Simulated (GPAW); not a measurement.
An input for GPAW 26.7.0 (SiC (Moissanite)):

```python
import json
import numpy as np
from gpaw.mpi import world
from gpaw import GPAW

calc = GPAW('gs.gpw').fixed_density(kpts={'size': (9, 9, 6), 'gamma': True},
    nbands=64,
    convergence={'bands': 55},
    txt='nscf.txt')
calc.write('full.gpw', mode='all')
res = {}
kpts = calc.get_ibz_k_points()
res['kpts'] = kpts
res['eigenvalues'] = [calc.get_eigenvalues(kpt=k) for k in range(len(kpts))]
res['n_electrons'] = calc.get_number_of_electrons()

if world.rank == 0:
    with open('result.json', 'w') as f:
        json.dump(res, f, default=lambda x: x.tolist())
```

```sh
mpirun -n 4 gpaw python run.py
```

The stored states that it reads are on a 9×9×6 mesh. It takes space group P6_3mc (No. 186, hexagonal). Conventional cell: a = 3.076 Å, b = 3.076 Å, c = 5.048 Å, α = 90.00°, β = 90.00°, γ = 120.00°. Si has 4 C at 1.87 to 1.94 Å nearest. Nearest to C lie 4 Si at 1.87 to 1.94 Å. Farther neighbours are not listed.

Estimate wall time and host memory on 4 MPI ranks of Arm Neoverse V2, shared host.

It took 28 s; on shared hardware allow 14 s to 56 s. Peak host memory was 0.76 GiB.

[Paths, hosts, dates, memory and timing lines, banners, echoed tables and standing remarks are left out of the program output.]

[Logs are printed without paths, hosts, clocks, repeated set-up lines and the standing remarks that a program may print on its own settings, such as how far it seeks lower states.]

[Runs of the session that timed out or met a known fault of the program may be left out.]

[Hosts, paths, dates, database ids (printed as entryN), source tags and the programs' standing remarks are cut or masked in the printed files.]
